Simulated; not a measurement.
## TaC (Fm-3m): optical mode 2 T1u, singlet against strain, fitted and tested on a withheld row

The database entry behind the starting cell differs from later determinations by our own check (0.1 to 0.3 % short, probably kX units), so it need not match the best structure at ambient conditions.

System: TaC (Fm-3m), 1 C and 1 Ta in the cell. From the study “TaC (Fm-3m): modes against biaxial strain in the (111) plane”.

Method: DFT LDA, scalar-relativistic, plane waves, PAW; PAW set soft_1. Settings shared by all rows: cutoff 420 eV, 16×16×16 k-mesh. These are harmonic frequencies at zero temperature: anharmonic shifts, linewidths and thermal expansion are left out. Spin-orbit coupling is left out, which can matter for the heavy elements here. The runs are without spin polarisation, although the cell has an odd electron count. The PAW files were made for PBE; the program adapts parts of them to the functional of the run, but their partial waves stay those of PBE, an approximation that was not tested in this session. Only the zone centre was solved, so an instability at another wavevector cannot show here.

Optical modes are counted from below at rest and tracked from member to member by their patterns, and modes that stay within 0.3 cm⁻¹ of each other stand once; labels, where given, are those at rest; the edges not held and the atoms are relaxed in each cell; all runs use 16×16×16 k points and Methfessel-Paxton smearing of 0.2 eV.

Computed values, one withheld:

```csv
strain (%),"optical mode 2 T1u, singlet (cm⁻¹)"
-4,?
-3,606.76
-2,596.03
-1,585.31
0,574.30
1,562.83
2,551.13
3,539.41
4,527.62
```

Fit the rows given and predict the optical mode 2 T1u, singlet at strain = -4 %.

**Law.** A mode that keeps its pattern shifts smoothly with strain, linearly at first; a cubic holds the slope and its change. In symbols, ω = c0 + c1 x + c2 x² + c3 x³, x in %, with optical mode 2 T1u, singlet in cm⁻¹.

**Fit.** Least squares on 8 rows gives c0 = 574.178, c1 = -11.2701, c2 = -0.12289 and c3 = 0.0070455.

```csv
strain (%),computed,fit,computed − fit
-3,606.76,606.692,0.068
-2,596.03,596.170,-0.140
-1,585.31,585.318,-0.008
0,574.30,574.178,0.122
1,562.83,562.792,0.038
2,551.13,551.203,-0.073
3,539.41,539.452,-0.042
4,527.62,527.582,0.038
```

At zero strain the mode shifts by -11.3 cm⁻¹, or -1.96 %, for each percent of strain.

**Prediction.** At strain = -4 % the law predicts 616.841 cm⁻¹. The computed value is 617.95 cm⁻¹, 1.109 above the prediction (0.2 % of it). The row lies beyond the fitted rows, so this is an extrapolation. The miss is 14 times the rms residual of the fit, 0.078.

Wall times in the study that this comes from, which may hold more runs than are used here (LDA, TaC, 2 atoms, k-mesh 16×16×16, cutoff 420 eV), all on 4 threads of Intel Xeon at 2.70GHz, shared host:

| run | runs | wall time |
| --- | --- | --- |
| cell relaxation | 10 | 3.5 to 17 s each |
| DFPT phonons | 9 | 10 to 30 s each |

[Logs are printed without paths, hosts, clocks, repeated set-up lines and the standing remarks that a program may print on its own settings, such as how far it seeks lower states.]

[Hosts, paths, dates, database ids (printed as entryN), source tags and the programs' standing remarks are cut or masked in the printed files.]
